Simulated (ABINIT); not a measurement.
# Zero-point renormalisation of the gap of ScF3 by perturbation theory

Wanted: Fan–Migdal and Debye–Waller terms at the band edges of ScF3, and their convergence with the wavevector mesh.

Method: DFT LDA, scalar-relativistic, plane waves, PseudoDojo norm-conserving pseudopotentials, in ABINIT 10.8.3.

## Step 1: The structure

Symmetry: Pm-3m, No. 221, cubic system. Conventional cell: a = 4.012 Å, b = 4.012 Å, c = 4.012 Å, α = 90.00°, β = 90.00°, γ = 90.00°. Nearest to Sc lie 6 F at 2.01 Å. Nearest to F lie 2 Sc at 2.01 Å. Farther neighbours and most contacts between anions are not listed.

## Step 2: Relaxing the structure

Gaps and masses hang on the geometry, which is therefore relaxed at this level first.

Input file relax.abi:

```
# relaxation
ionmov 2
optcell 2
ecutsm 0.5
dilatmx 1.08
ntime 40
tolmxf 2.0d-06
tolvrs 1.0d-14
prtwf 0
prtden 0
chksymtnons 0

# basis, mesh and filling
ecut 42.0
ngkpt 4 4 4
nshiftk 1
shiftk 0.0 0.0 0.0
istwfk *1
occopt 1
nband 16
nstep 100
diemac 9.0
prtebands 0
prtgsr 0

# cell and atoms
acell 7.582431589 7.582431589 7.582431589
rprim 
    1.0 0.0 0.0
    0.0 1.0 0.0
    0.0 0.0 1.0
ntypat 2
znucl 21 9
natom 4
typat 1 2 2 2
xred 
    0.0 0.0 0.0
    0.5 0.0 0.0
    0.0 0.5 0.0
    0.0 0.0 0.5
pp_dirpath "./pseudo"
pseudos "Sc.upf, F.upf"
```

Command:

```console
$ OMP_NUM_THREADS=1 mpirun -n 8 abinit relax.abi > relax.log
```

Numbers of over 12 decimals in the logs are rounded to 6 here.

Output:

```text
- input  file    -> relax.abi
- output file    -> relax.abo
- root for input  files -> relaxi
- root for output files -> relaxo

 Symmetries : space group Pm -3 m (#221); Bravais cP (primitive cubic)
================================================================================
 Values of the parameters that define the memory need of the present run
     intxc =       0    ionmov =       2      iscf =       7    lmnmax =       6
[...]
xangst      0.0000000000E+00  0.0000000000E+00  0.0000000000E+00
[...]
xcart      0.0000000000E+00  0.0000000000E+00  0.0000000000E+00
[...]
xred      0.0000000000E+00  0.0000000000E+00  0.0000000000E+00
[...]
0.0000000000E+00  5.0000000000E-01  0.0000000000E+00
                       0.0000000000E+00  0.0000000000E+00  5.0000000000E-01
            znucl       21.00000    9.00000

================================================================================
[key lines of the parts left out:]
pressure_GPa:  -1.9476E-07
Total energy (etotal) [Ha]= -1.22422911105019E+02
```

Wall time 48 s (8 MPI ranks of Arm Neoverse V1, shared host); peak memory 0.09 GiB.

Step by step:

| step | energy less that of the first step (eV) | largest force (eV/Å) | volume (Å³) |
| --- | --- | --- | --- |
| 1 | 0.0000 | 0.0000 | 64.60 |
| 2 | -0.0104 | 0.0000 | 63.98 |
| 3 | -0.0203 | 0.0000 | 62.53 |
| 4 | -0.0203 | 0.0000 | 62.59 |
| 5 | -0.0203 | 0.0000 | 62.59 |

| conventional cell, symmetrised | before | after | change |
| --- | --- | --- | --- |
| a (Å) | 4.012 | 3.970 | -1.0 % |
| b (Å) | 4.012 | 3.970 | -1.0 % |
| c (Å) | 4.012 | 3.970 | -1.0 % |
| volume (Å³/atom) | 16.15 | 15.65 | -3.1 % |

The relaxed structure:

```xyz
4
Lattice="3.9704 0.0000 0.0000 0.0000 3.9704 0.0000 0.0000 0.0000 3.9704" Properties=species:S:1:pos:R:3 pbc="T T T"
Sc    0.0000    0.0000    0.0000
F     1.9852    0.0000    0.0000
F     0.0000    1.9852    0.0000
F     0.0000    0.0000    1.9852
```

This step gave:

| Quantity | Value |
| --- | --- |
| free energy | -3331.2971 eV |
| volume per atom | 15.65 Å³ |
| pressure | -1.95e-7 GPa |

The cell shrank by 3.1 % in volume.

## Step 3: Ground state

The ground state, with its potential written out for the Sternheimer part of the self-energy.

Input file gs.abi:

```
# ground state
tolvrs 1.0d-16
prtden 1
prtwf 1

# basis, mesh and filling
ecut 42.0
ngkpt 6 6 6
nshiftk 1
shiftk 0.0 0.0 0.0
istwfk *1
occopt 1
nband 16
nstep 100
diemac 9.0
prtebands 0
prtgsr 0

# cell and atoms
acell 7.50303207 7.50303207 7.50303207
rprim 
    1.0 0.0 0.0
    0.0 1.0 0.0
    0.0 0.0 1.0
ntypat 2
znucl 21 9
natom 4
typat 1 2 2 2
xred 
    0.0 0.0 0.0
    0.5 0.0 0.0
    0.0 0.5 0.0
    0.0 0.0 0.5
pp_dirpath "./pseudo"
pseudos "Sc.upf, F.upf"

prtpot 1
```

Command:

```console
$ OMP_NUM_THREADS=1 mpirun -n 8 abinit gs.abi > gs.log
```

Output:

```text
- input  file    -> gs.abi
- output file    -> gs.abo
- root for input  files -> gsi
- root for output files -> gso

 Symmetries : space group Pm -3 m (#221); Bravais cP (primitive cubic)
================================================================================
 Values of the parameters that define the memory need of the present run
     intxc =       0    ionmov =       0      iscf =       7    lmnmax =       6
     lnmax =       6     mgfft =      45  mpssoang =       3    mqgrid =    3001
[...]
0.02778    0.00463
           xangst      0.0000000000E+00  0.0000000000E+00  0.0000000000E+00
[...]
xcart      0.0000000000E+00  0.0000000000E+00  0.0000000000E+00
[...]
xred      0.0000000000E+00  0.0000000000E+00  0.0000000000E+00
[...]
0.0000000000E+00  5.0000000000E-01  0.0000000000E+00
                       0.0000000000E+00  0.0000000000E+00  5.0000000000E-01
            znucl       21.00000    9.00000

================================================================================
[key lines of the parts left out:]
pressure_GPa:  -2.2591E-02
```

The job ended after 18 s (8 MPI ranks; peak memory 0.09 GiB; 2.4 min of CPU time).

This step gave:

| Quantity | Value |
| --- | --- |
| free energy | -3331.2987 eV |
| pressure | -0.02259 GPa |

The run ends at a pressure of -0.02 GPa.

## Step 4: Linear response on the coarse mesh

Phonons and first-order potentials on the 3×3×3 mesh, with the field response for the long-range dipole terms.

Input file dfpt.abi:

```
ndtset 5

# common to the responses
getwfk_filepath "gso_WFK"
nqpt 1
kptopt 3
rfphon 1
rfatpol 1 4
rfdir 1 1 1
tolvrs 1.0d-08
prtpot 1
prtwf 0
prepgkk 0

# d/dk
qpt1 0.0 0.0 0.0
kptopt1 2
rfphon1 0
rfelfd1 2
iscf1 -3
tolvrs1 0.0
tolwfr1 1.0d-18
prtwf1 1
prtpot1 0

# zone centre: displacements and field
qpt2 0.0 0.0 0.0
kptopt2 2
rfelfd2 3
getddk2 1

# the other wavevectors
qpt3 0.3333333333 0.0 0.0
qpt4 0.3333333333 0.3333333333 0.0
qpt5 0.3333333333 0.3333333333 0.3333333333
getwfq_filepath3 "gso_WFK"
getwfq_filepath4 "gso_WFK"
getwfq_filepath5 "gso_WFK"

# basis, mesh and filling
ecut 42.0
ngkpt 6 6 6
nshiftk 1
shiftk 0.0 0.0 0.0
istwfk *1
occopt 1
nband 16
nstep 100
diemac 9.0
prtebands 0
prtgsr 0

# cell and atoms
acell 7.50303207 7.50303207 7.50303207
rprim 
    1.0 0.0 0.0
    0.0 1.0 0.0
    0.0 0.0 1.0
ntypat 2
znucl 21 9
natom 4
typat 1 2 2 2
xred 
    0.0 0.0 0.0
    0.5 0.0 0.0
    0.0 0.5 0.0
    0.0 0.0 0.5
pp_dirpath "./pseudo"
pseudos "Sc.upf, F.upf"
```

Command:

```console
$ OMP_NUM_THREADS=1 mpirun -n 8 abinit dfpt.abi > dfpt.log
```

Output:

```text
- input  file    -> dfpt.abi
- output file    -> dfpt.abo
- root for input  files -> dfpti
- root for output files -> dfpto

 DATASET    1 : space group Pm -3 m (#221); Bravais cP (primitive cubic)
================================================================================
 Values of the parameters that define the memory need for DATASET  1 (RF).
     intxc =       0      iscf =      -3    lmnmax =       6     lnmax =       6
     mgfft =      45  mpssoang =       3    mqgrid =    3001     natom =       4
[...]
[...]
                       outvars : Printing only first  50 k-points.
           xangst      0.0000000000E+00  0.0000000000E+00  0.0000000000E+00
[...]
xcart      0.0000000000E+00  0.0000000000E+00  0.0000000000E+00
[...]
xred      0.0000000000E+00  0.0000000000E+00  0.0000000000E+00
[...]
0.0000000000E+00  5.0000000000E-01  0.0000000000E+00
                       0.0000000000E+00  0.0000000000E+00  5.0000000000E-01
            znucl       21.00000    9.00000

================================================================================
```

Wall time 27 min (8 MPI ranks); peak memory 0.22 GiB; 3.6 h of CPU time.

ε∞:

```
2.27 0.00 0.00
0.00 2.27 0.00
0.00 0.00 2.27
```

The ε∞ is isotropic, 2.27.

## Step 5: Bands for the sum, k-mesh 3×3×3

The sum over wavevectors needs wavefunctions at k + q, with a few empty bands.

Input file nscf3_26.abi:

```
# bands on the mesh of the sum
iscf -2
getden_filepath "gso_DEN"
tolwfr 1.0d-16
nbdbuf 4
prtwf 1

# basis, mesh and filling
ecut 42.0
ngkpt 3 3 3
nshiftk 1
shiftk 0.0 0.0 0.0
istwfk *1
occopt 1
nband 30
nstep 100
diemac 9.0
prtebands 0
prtgsr 0

# cell and atoms
acell 7.50303207 7.50303207 7.50303207
rprim 
    1.0 0.0 0.0
    0.0 1.0 0.0
    0.0 0.0 1.0
ntypat 2
znucl 21 9
natom 4
typat 1 2 2 2
xred 
    0.0 0.0 0.0
    0.5 0.0 0.0
    0.0 0.5 0.0
    0.0 0.0 0.5
pp_dirpath "./pseudo"
pseudos "Sc.upf, F.upf"
```

Command:

```console
$ OMP_NUM_THREADS=1 mpirun -n 8 abinit nscf3_26.abi > nscf3_26.log
```

Output:

```text
- input  file    -> nscf3_26.abi
- output file    -> nscf3_26.abo
- root for input  files -> nscf3_26i
- root for output files -> nscf3_26o

 Symmetries : space group Pm -3 m (#221); Bravais cP (primitive cubic)
================================================================================
 Values of the parameters that define the memory need of the present run
     intxc =       0    ionmov =       0      iscf =      -2    lmnmax =       6
     lnmax =       6     mgfft =      45  mpssoang =       3    mqgrid =    3001
[...]
typat      1  2  2  2
              wtk        0.03704    0.22222    0.44444    0.29630
           xangst      0.0000000000E+00  0.0000000000E+00  0.0000000000E+00
[...]
xcart      0.0000000000E+00  0.0000000000E+00  0.0000000000E+00
[...]
xred      0.0000000000E+00  0.0000000000E+00  0.0000000000E+00
[...]
0.0000000000E+00  5.0000000000E-01  0.0000000000E+00
                       0.0000000000E+00  0.0000000000E+00  5.0000000000E-01
            znucl       21.00000    9.00000

================================================================================
```

Wall time 6.6 s (8 MPI ranks); peak memory 0.07 GiB.

Numbers from this step:

```yaml
gap_on_the_mesh_of_this_run: 6.557 eV
```

## Step 6: The electron–phonon self-energy, k-mesh 3×3×3, fine mesh 3×3×3

The Fan–Migdal and Debye–Waller terms at the band edges. High empty bands enter by the Sternheimer equation, and the divergence of polar coupling at the zone centre is integrated analytically.

Input file eph_q3.abi:

```
# electron-phonon self-energy
optdriver 7
eph_task 4
getddb_filepath "merged_DDB"
getdvdb_filepath "merged_DVDB"
getwfk_filepath "nscf3_26o_WFK"
getpot_filepath "gso_POT"
ddb_ngqpt 3 3 3
eph_ngqpt_fine 3 3 3
eph_stern 1
eph_intmeth 1
zcut 0.01 eV
tmesh 0.0 100.0 9
gw_qprange 0
symsigma 1
eph_frohl_ntheta 12
nfreqsp 241
freqspmax 2.4 eV
prtphdos 0
mixprec 1
boxcutmin 1.1
tolwfr 1.0d-14

# basis, mesh and filling
ecut 42.0
ngkpt 3 3 3
nshiftk 1
shiftk 0.0 0.0 0.0
istwfk *1
occopt 1
nband 26
nstep 100
diemac 9.0
prtebands 0
prtgsr 0

# cell and atoms
acell 7.50303207 7.50303207 7.50303207
rprim 
    1.0 0.0 0.0
    0.0 1.0 0.0
    0.0 0.0 1.0
ntypat 2
znucl 21 9
natom 4
typat 1 2 2 2
xred 
    0.0 0.0 0.0
    0.5 0.0 0.0
    0.0 0.5 0.0
    0.0 0.0 0.5
pp_dirpath "./pseudo"
pseudos "Sc.upf, F.upf"
```

Input file mrgddb.in:

```
merged_DDB
merged
4
dfpto_DS2_DDB
dfpto_DS3_DDB
dfpto_DS4_DDB
dfpto_DS5_DDB
```

Input file mrgdv.in:

```
merged_DVDB
merged
20
dfpto_DS2_POT1
dfpto_DS2_POT4
dfpto_DS2_POT5
dfpto_DS3_POT1
dfpto_DS3_POT2
dfpto_DS3_POT4
dfpto_DS3_POT5
dfpto_DS3_POT7
dfpto_DS3_POT8
dfpto_DS3_POT9
dfpto_DS4_POT1
dfpto_DS4_POT3
dfpto_DS4_POT4
dfpto_DS4_POT5
dfpto_DS4_POT6
dfpto_DS4_POT10
dfpto_DS4_POT12
dfpto_DS5_POT1
dfpto_DS5_POT4
dfpto_DS5_POT5
```

Command:

```console
$ OMP_NUM_THREADS=1 mpirun -n 8 abinit eph_q3.abi > eph_q3.log
```

Output:

```text
- input  file    -> eph_q3.abi
- output file    -> eph_q3.abo
- root for input  files -> eph_q3i
- root for output files -> eph_q3o

 Symmetries : space group Pm -3 m (#221); Bravais cP (primitive cubic)
================================================================================
 Values of the parameters that define the memory need of the present run
     intxc =       0    ionmov =       0      iscf =       7    lmnmax =       6
     lnmax =       6     mgfft =      27  mpssoang =       3    mqgrid =    3001
[...]
typat      1  2  2  2
           xangst      0.0000000000E+00  0.0000000000E+00  0.0000000000E+00
[...]
xcart      0.0000000000E+00  0.0000000000E+00  0.0000000000E+00
[...]
xred      0.0000000000E+00  0.0000000000E+00  0.0000000000E+00
[...]
0.0000000000E+00  5.0000000000E-01  0.0000000000E+00
                       0.0000000000E+00  0.0000000000E+00  5.0000000000E-01
             zcut      3.67493222E-04 Hartree
            znucl       21.00000    9.00000

================================================================================
```

It took 9.2 s on 8 MPI ranks; peak memory 0.12 GiB.

Bands 1 to 16 are filled; E_QP and Z are left blank where the level sits near a pole and the linearised equation fails. Self energy, by row:

| T (K) | k1 | k2 | k3 | band | E_KS (eV) | E_QP (eV) | E_QP - E_KS (eV) | Re Sigma(E_KS) (eV) | Im Sigma(E_KS) (eV) | Z | Fan-Migdal (eV) | Debye-Waller (eV) |
| --- | --- | --- | --- | --- | --- | --- | --- | --- | --- | --- | --- | --- |
| 0 | 0.3333 | 0.3333 | 0.3333 | 16 | -2.357 | - | - | 0.881 | -0.038 | - | -13.68 | 14.56 |
| 0 | 0.3333 | 0.3333 | 0.3333 | 17 | 5.511 | - | - | -0.838 | -0.073 | - | -5.732 | 4.894 |
| 300 | 0.3333 | 0.3333 | 0.3333 | 16 | -2.357 | - | - | 1.062 | -0.195 | - | -61.55 | 62.61 |
| 300 | 0.3333 | 0.3333 | 0.3333 | 17 | 5.511 | - | - | -0.968 | -0.183 | - | -21.57 | 20.6 |
| 600 | 0.3333 | 0.3333 | 0.3333 | 16 | -2.357 | - | - | 1.396 | -0.684 | - | -121.5 | 122.9 |
| 600 | 0.3333 | 0.3333 | 0.3333 | 17 | 5.511 | - | - | -1.076 | -0.377 | - | -41.32 | 40.24 |
| 0 | 0 | 0 | 0 | 14 | -2.75 | - | - | 0.631 | -0.014 | - | -11.67 | 12.3 |
| 0 | 0 | 0 | 0 | 15 | -2.75 | - | - | 0.631 | -0.014 | - | -11.67 | 12.3 |
| 0 | 0 | 0 | 0 | 16 | -2.75 | - | - | 0.631 | -0.014 | - | -11.67 | 12.3 |
| 0 | 0 | 0 | 0 | 17 | 4.201 | 3.867 | -0.334 | -0.579 | -0.007 | 0.578 | -2.926 | 2.348 |
| 0 | 0 | 0 | 0 | 18 | 4.201 | 3.867 | -0.334 | -0.579 | -0.007 | 0.578 | -2.926 | 2.348 |
| 0 | 0 | 0 | 0 | 19 | 4.201 | 3.867 | -0.334 | -0.579 | -0.007 | 0.578 | -2.926 | 2.348 |
| 300 | 0 | 0 | 0 | 14 | -2.75 | -2.376 | 0.374 | 0.726 | -0.037 | 0.514 | -50.52 | 51.25 |
| 300 | 0 | 0 | 0 | 15 | -2.75 | -2.376 | 0.374 | 0.726 | -0.037 | 0.514 | -50.52 | 51.25 |
| 300 | 0 | 0 | 0 | 16 | -2.75 | -2.376 | 0.374 | 0.726 | -0.037 | 0.514 | -50.52 | 51.25 |
| 300 | 0 | 0 | 0 | 17 | 4.201 | - | - | -0.519 | -0.017 | - | -10.22 | 9.698 |
| 300 | 0 | 0 | 0 | 18 | 4.201 | - | - | -0.519 | -0.017 | - | -10.22 | 9.698 |
| 300 | 0 | 0 | 0 | 19 | 4.201 | - | - | -0.519 | -0.017 | - | -10.22 | 9.698 |
| 600 | 0 | 0 | 0 | 14 | -2.75 | -2.257 | 0.493 | 0.868 | -0.077 | 0.568 | -99.36 | 100.2 |
| 600 | 0 | 0 | 0 | 15 | -2.75 | -2.257 | 0.493 | 0.868 | -0.077 | 0.568 | -99.36 | 100.2 |
| 600 | 0 | 0 | 0 | 16 | -2.75 | -2.257 | 0.493 | 0.868 | -0.077 | 0.568 | -99.36 | 100.2 |
| 600 | 0 | 0 | 0 | 17 | 4.201 | - | - | -0.452 | -0.038 | - | -19.31 | 18.86 |
| 600 | 0 | 0 | 0 | 18 | 4.201 | - | - | -0.452 | -0.038 | - | -19.31 | 18.86 |
| 600 | 0 | 0 | 0 | 19 | 4.201 | - | - | -0.452 | -0.038 | - | -19.31 | 18.86 |

Non-adiabatic Allen-Heine-Cardona theory, fixed cell. Shift of the fundamental gap, on the mass shell against temperature:

| temperature (K) | shift of the fundamental gap, on the mass shell (meV) |
| --- | --- |
| 0 | -1460 |
| 100 | -1469 |
| 200 | -1512 |
| 300 | -1581 |
| 400 | -1664 |
| 500 | -1754 |
| 600 | -1848 |
| 700 | -1945 |
| 800 | -2044 |

## Step 7: The electron–phonon self-energy, k-mesh 6×6×6, fine mesh 6×6×6

A denser mesh for the sum, with the potentials interpolated from the coarse one.

eph_q6.abi, as its differences from eph_q3.abi of step 6:

```diff
@@ -5,6 +5,6 @@
 getdvdb_filepath "merged_DVDB"
-getwfk_filepath "nscf3_26o_WFK"
+getwfk_filepath "nscf6_26o_WFK"
 getpot_filepath "gso_POT"
 ddb_ngqpt 3 3 3
-eph_ngqpt_fine 3 3 3
+eph_ngqpt_fine 6 6 6
 eph_stern 1
@@ -25,3 +25,3 @@
 ecut 42.0
-ngkpt 3 3 3
+ngkpt 6 6 6
 nshiftk 1
```

Command:

```console
$ OMP_NUM_THREADS=1 mpirun -n 8 abinit eph_q6.abi > eph_q6.log
```

Output:

```text
- input  file    -> eph_q6.abi
- output file    -> eph_q6.abo
- root for input  files -> eph_q6i
- root for output files -> eph_q6o

 Symmetries : space group Pm -3 m (#221); Bravais cP (primitive cubic)
================================================================================
 Values of the parameters that define the memory need of the present run
     intxc =       0    ionmov =       0      iscf =       7    lmnmax =       6
     lnmax =       6     mgfft =      27  mpssoang =       3    mqgrid =    3001
[...]
typat      1  2  2  2
           xangst      0.0000000000E+00  0.0000000000E+00  0.0000000000E+00
[...]
xcart      0.0000000000E+00  0.0000000000E+00  0.0000000000E+00
[...]
xred      0.0000000000E+00  0.0000000000E+00  0.0000000000E+00
[...]
0.0000000000E+00  5.0000000000E-01  0.0000000000E+00
                       0.0000000000E+00  0.0000000000E+00  5.0000000000E-01
             zcut      3.67493222E-04 Hartree
            znucl       21.00000    9.00000

================================================================================
```

Elapsed: 27 s, on 8 MPI ranks; peak memory 0.14 GiB.

Bands 1 to 16 are filled; E_QP and Z are left blank where the level sits near a pole and the linearised equation fails. Self energy, by row:

| T (K) | k1 | k2 | k3 | band | E_KS (eV) | E_QP (eV) | E_QP - E_KS (eV) | Re Sigma(E_KS) (eV) | Im Sigma(E_KS) (eV) | Z | Fan-Migdal (eV) | Debye-Waller (eV) |
| --- | --- | --- | --- | --- | --- | --- | --- | --- | --- | --- | --- | --- |
| 0 | 0.5 | 0.5 | 0.5 | 14 | -2.196 | - | - | 0.582 | -0.019 | - | -13.9 | 14.48 |
| 0 | 0.5 | 0.5 | 0.5 | 15 | -2.196 | - | - | 0.582 | -0.019 | - | -13.9 | 14.48 |
| 0 | 0.5 | 0.5 | 0.5 | 16 | -2.196 | - | - | 0.582 | -0.019 | - | -13.9 | 14.48 |
| 0 | 0.5 | 0.5 | 0.5 | 17 | 5.954 | - | - | -0.097 | -0.055 | - | -5.589 | 5.492 |
| 0 | 0.5 | 0.5 | 0.5 | 18 | 5.954 | - | - | -0.097 | -0.055 | - | -5.589 | 5.492 |
| 0 | 0.5 | 0.5 | 0.5 | 19 | 5.954 | - | - | -0.097 | -0.055 | - | -5.589 | 5.492 |
| 300 | 0.5 | 0.5 | 0.5 | 14 | -2.196 | - | - | 0.753 | -0.042 | - | -61.22 | 61.97 |
| 300 | 0.5 | 0.5 | 0.5 | 15 | -2.196 | - | - | 0.753 | -0.042 | - | -61.22 | 61.97 |
| 300 | 0.5 | 0.5 | 0.5 | 16 | -2.196 | - | - | 0.753 | -0.042 | - | -61.22 | 61.97 |
| 300 | 0.5 | 0.5 | 0.5 | 17 | 5.954 | - | - | -0.229 | -0.077 | - | -22.33 | 22.1 |
| 300 | 0.5 | 0.5 | 0.5 | 18 | 5.954 | - | - | -0.229 | -0.077 | - | -22.33 | 22.1 |
| 300 | 0.5 | 0.5 | 0.5 | 19 | 5.954 | - | - | -0.229 | -0.077 | - | -22.33 | 22.1 |
| 600 | 0.5 | 0.5 | 0.5 | 14 | -2.196 | - | - | 1.146 | -0.121 | - | -120.4 | 121.6 |
| 600 | 0.5 | 0.5 | 0.5 | 15 | -2.196 | - | - | 1.146 | -0.121 | - | -120.4 | 121.6 |
| 600 | 0.5 | 0.5 | 0.5 | 16 | -2.196 | - | - | 1.146 | -0.121 | - | -120.4 | 121.6 |
| 600 | 0.5 | 0.5 | 0.5 | 17 | 5.954 | - | - | -0.333 | -0.115 | - | -43.42 | 43.09 |
| 600 | 0.5 | 0.5 | 0.5 | 18 | 5.954 | - | - | -0.333 | -0.115 | - | -43.42 | 43.09 |
| 600 | 0.5 | 0.5 | 0.5 | 19 | 5.954 | - | - | -0.333 | -0.115 | - | -43.42 | 43.09 |
| 0 | 0 | 0 | 0 | 14 | -2.75 | - | - | 0.528 | -0.347 | - | -11.44 | 11.97 |
| 0 | 0 | 0 | 0 | 15 | -2.75 | - | - | 0.528 | -0.347 | - | -11.44 | 11.97 |
| 0 | 0 | 0 | 0 | 16 | -2.75 | - | - | 0.528 | -0.347 | - | -11.44 | 11.97 |
| 0 | 0 | 0 | 0 | 17 | 4.201 | 3.997 | -0.204 | -0.407 | -0.01 | 0.502 | -2.584 | 2.177 |
| 0 | 0 | 0 | 0 | 18 | 4.201 | 3.997 | -0.204 | -0.407 | -0.01 | 0.502 | -2.584 | 2.177 |
| 0 | 0 | 0 | 0 | 19 | 4.201 | 3.997 | -0.204 | -0.407 | -0.01 | 0.502 | -2.584 | 2.177 |
| 300 | 0 | 0 | 0 | 14 | -2.75 | - | - | 0.564 | -0.53 | - | -48.77 | 49.33 |
| 300 | 0 | 0 | 0 | 15 | -2.75 | - | - | 0.564 | -0.53 | - | -48.77 | 49.33 |
| 300 | 0 | 0 | 0 | 16 | -2.75 | - | - | 0.564 | -0.53 | - | -48.77 | 49.33 |
| 300 | 0 | 0 | 0 | 17 | 4.201 | 4.007 | -0.194 | -0.361 | -0.025 | 0.538 | -8.464 | 8.103 |
| 300 | 0 | 0 | 0 | 18 | 4.201 | 4.007 | -0.194 | -0.361 | -0.025 | 0.538 | -8.464 | 8.103 |
| 300 | 0 | 0 | 0 | 19 | 4.201 | 4.007 | -0.194 | -0.361 | -0.025 | 0.538 | -8.464 | 8.103 |
| 600 | 0 | 0 | 0 | 14 | -2.75 | - | - | 0.663 | -0.9 | - | -95.73 | 96.4 |
| 600 | 0 | 0 | 0 | 15 | -2.75 | - | - | 0.663 | -0.9 | - | -95.73 | 96.4 |
| 600 | 0 | 0 | 0 | 16 | -2.75 | - | - | 0.663 | -0.9 | - | -95.73 | 96.4 |
| 600 | 0 | 0 | 0 | 17 | 4.201 | - | - | -0.349 | -0.05 | - | -16.01 | 15.66 |
| 600 | 0 | 0 | 0 | 18 | 4.201 | - | - | -0.349 | -0.05 | - | -16.01 | 15.66 |
| 600 | 0 | 0 | 0 | 19 | 4.201 | - | - | -0.349 | -0.05 | - | -16.01 | 15.66 |

Non-adiabatic Allen-Heine-Cardona theory, fixed cell. Shift of the fundamental gap, on the mass shell against temperature:

| temperature (K) | shift of the fundamental gap, on the mass shell (meV) |
| --- | --- |
| 0 | -989 |
| 100 | -994 |
| 200 | -1033 |
| 300 | -1114 |
| 400 | -1225 |
| 500 | -1355 |
| 600 | -1495 |
| 700 | -1644 |
| 800 | -1798 |

On the mass shell the zero-point shift moves by +471 meV from the mesh before. The band edge has moved to another point of the mesh, so part of the change comes from another state.

(Continued in part 2 of 3.)

[Launcher and loader lines and one remark on files are left out of these logs.]

[Logs are printed without paths, hosts, clocks, repeated set-up lines and the standing remarks that a program may print on its own settings, such as how far it seeks lower states.]

[Hosts, paths, dates, database ids (printed as entryN), source tags and the programs' standing remarks are cut or masked in the printed files.]
